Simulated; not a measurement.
G0W0 rungs for In2S3 (R-3c).

```xyz
10
Lattice="3.2805 1.8940 5.8567 -3.2805 1.8940 5.8567 0.0000 -3.7880 5.8567" Properties=species:S:1:pos:R:3 pbc="T T T"
In    0.0000    0.0000    6.2459
In    0.0000    0.0000    2.5391
In    0.0000    0.0000   11.3241
In    0.0000    0.0000   15.0309
S    -1.3312    1.8940   10.2492
S    -0.9747   -2.0998   10.2492
S     2.3058    0.2058   10.2492
S     1.3312   -1.8940    7.3208
S     0.9747    2.0998    7.3208
S    -2.3058   -0.2058    7.3208
```

Geometry: measured cell, ions relaxed with PBEsol. The runs that relaxed it are not among those shown. PAW set soft_2, made with PBE.

Runs so far (start PBEsol, default PAW files, 4×4×4 mesh). Times are wall times on 1 × NVIDIA H100 80GB HBM3 (shared by 6 runs) with 3 threads of AMD EPYC 7R13 (Zen 3), shared host, good to a factor of about two.

| bands summed | cutoff (eV) | gap on the mesh (eV) | time |
| --- | --- | --- | --- |
| 224 | 51 | 1.469 | 31 s |
| 554 | 102 | 1.344 | 48 s |

Question: What should the next rung give, with 1142 bands and screening to 170 eV, and where is the limit?

The error falls about as one over the bands when the cutoff rises with them. A line through the two highest rungs given predicts 1.301 eV; the run gave 1.295 eV, close to it. The two highest rungs put the limit near 1.249 eV, the pair below near 1.260 eV; their difference is a rough measure of what is unsettled in bands and cutoff; the mesh is a separate error.

Gaps are over the mesh's points; an edge off the mesh would be missed. Limits: not at the basis limit; no spin-orbit coupling.

[Paths, hosts, dates, memory and timing lines, banners, echoed tables and standing remarks are left out of the program output.]

[Logs are printed without paths, hosts, clocks, repeated set-up lines and the standing remarks that a program may print on its own settings, such as how far it seeks lower states.]

[Runs of the session that timed out or met a known fault of the program may be left out.]

[Cells called generated may have been cut or substituted from an entry of the Crystallography Open Database or the Materials Project.]

[Hosts, paths, dates, database ids (printed as entryN), source tags and the programs' standing remarks are cut or masked in the printed files.]
